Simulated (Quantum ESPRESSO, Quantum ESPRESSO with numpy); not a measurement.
### AlP: polar coupling, polarons and model mobilities

It takes space group P6_3mc (No. 186, hexagonal). The conventional cell has a = 3.830 Å, b = 3.830 Å, c = 6.290 Å, α = 90.00°, β = 90.00°, γ = 120.00°. Nearest to Al lie 4 P at 2.35 to 2.36 Å. Nearest to P lie 4 Al at 2.35 to 2.36 Å. Farther neighbours are not listed.

```yaml
method: DFT LDA, scalar-relativistic, plane waves, PseudoDojo norm-conserving pseudopotentials
program: Quantum ESPRESSO 7.5 and Quantum ESPRESSO with numpy post-processing
settings_of_one_run: cutoff 48 Ry, 9×9×4 k-mesh, fixed occupations, acoustic sum rule “simple”, q direction (0, 0, 1)
notes: The continuum model cannot tell whether a carrier traps itself on a few atoms, as holes do in many halides and oxides. Two models stand side by side: the polaron model dresses the carrier and counts polar modes alone, while the relaxation-time model keeps the bare mass and adds acoustic and impurity scattering, so their mobilities need not agree. Hellwarth’s formula also reads low where kT is well under the phonon energy, by about 3kT/2ħω. These are closed-form models on parabolic, isotropic bands, good for trends. They leave out intervalley, optical deformation and piezoelectric scattering, so where polar coupling is weak the mobilities can be several times too high, for holes up to ten times. Semilocal functionals usually give gaps that are too small, and light masses that are too light along with them.
electron_polaron: α = 0.26, binding 15.9 meV, Hellwarth mobility (polar modes) 532 cm²/Vs at 300 K
hole_polaron: α = 0.362, binding 22.2 meV, Hellwarth mobility (polar modes) 118 cm²/Vs at 300 K
electron_mobility_model_300_k_1e17_cm_minus3: 532 cm²/Vs
hole_mobility_model_300_k_1e17_cm_minus3: 149 cm²/Vs
electron_hydrogenic_level: 37.9 meV, effective-mass donor or acceptor, conductivity mass and static constant
electron_bohr_radius: 17.9 Å
froehlich_estimate_of_the_gap_shift: -37.9 meV, zero-point, weak-coupling estimate
```

The relaxation-time mobilities include in-scattering, computed again from the inputs after a first pass without it. Both carriers couple weakly to the polar modes (α under 1), and a band picture holds.

Wall times in the study that this comes from, which may hold more runs than are used here (LDA, AlP, 4 atoms, cutoff 48 Ry), on shared hosts:

| program | run | k-mesh | dense mesh | hardware | runs | wall time |
| --- | --- | --- | --- | --- | --- | --- |
| Quantum ESPRESSO's pw.x | SCF | 6×6×4 | – | 4 MPI ranks of Arm Neoverse V1 | 1 | 4.8 s |
| Quantum ESPRESSO's pw.x | cell relaxation | 9×9×4 | – | 4 MPI ranks of Arm Neoverse V1 | 1 | 40 s |
| Quantum ESPRESSO's pw.x | SCF | 9×9×4 | – | 4 MPI ranks of Arm Neoverse V1 | 1 | 8.2 s |
| Quantum ESPRESSO's pw.x | states at fixed density | 18×18×10 | 18×18×10 | 4 MPI ranks of Arm Neoverse V1 | 1 | 38 s |
| Quantum ESPRESSO's pw.x | bands at fixed density | – | – | 4 MPI ranks of Arm Neoverse V1 | 10 | 1.7 to 37 s each |
| Quantum ESPRESSO's pw.x | relaxation of atoms | 6×6×4 | – | 4 MPI ranks of Arm Neoverse V1 | 6 | 4.9 to 47 s each |
| Quantum ESPRESSO's ph.x | phonons by linear response | 9×9×4 | – | 4 MPI ranks of Arm Neoverse V1 | 1 | 1.8 min |
| Quantum ESPRESSO's dynmat.x | zone-centre modes, IR and Raman | 9×9×4 | – | 1 thread of Arm Neoverse V1 | 3 | 0.47 s each |

Each time is that of one step. Some steps read the files of earlier runs, which need not all be listed here.

[Launcher and loader lines and one remark on files are left out of these logs.]

[Logs are printed without paths, hosts, clocks, repeated set-up lines and the standing remarks that a program may print on its own settings, such as how far it seeks lower states.]

[Hosts, paths, dates, database ids (printed as entryN), source tags and the programs' standing remarks are cut or masked in the printed files.]
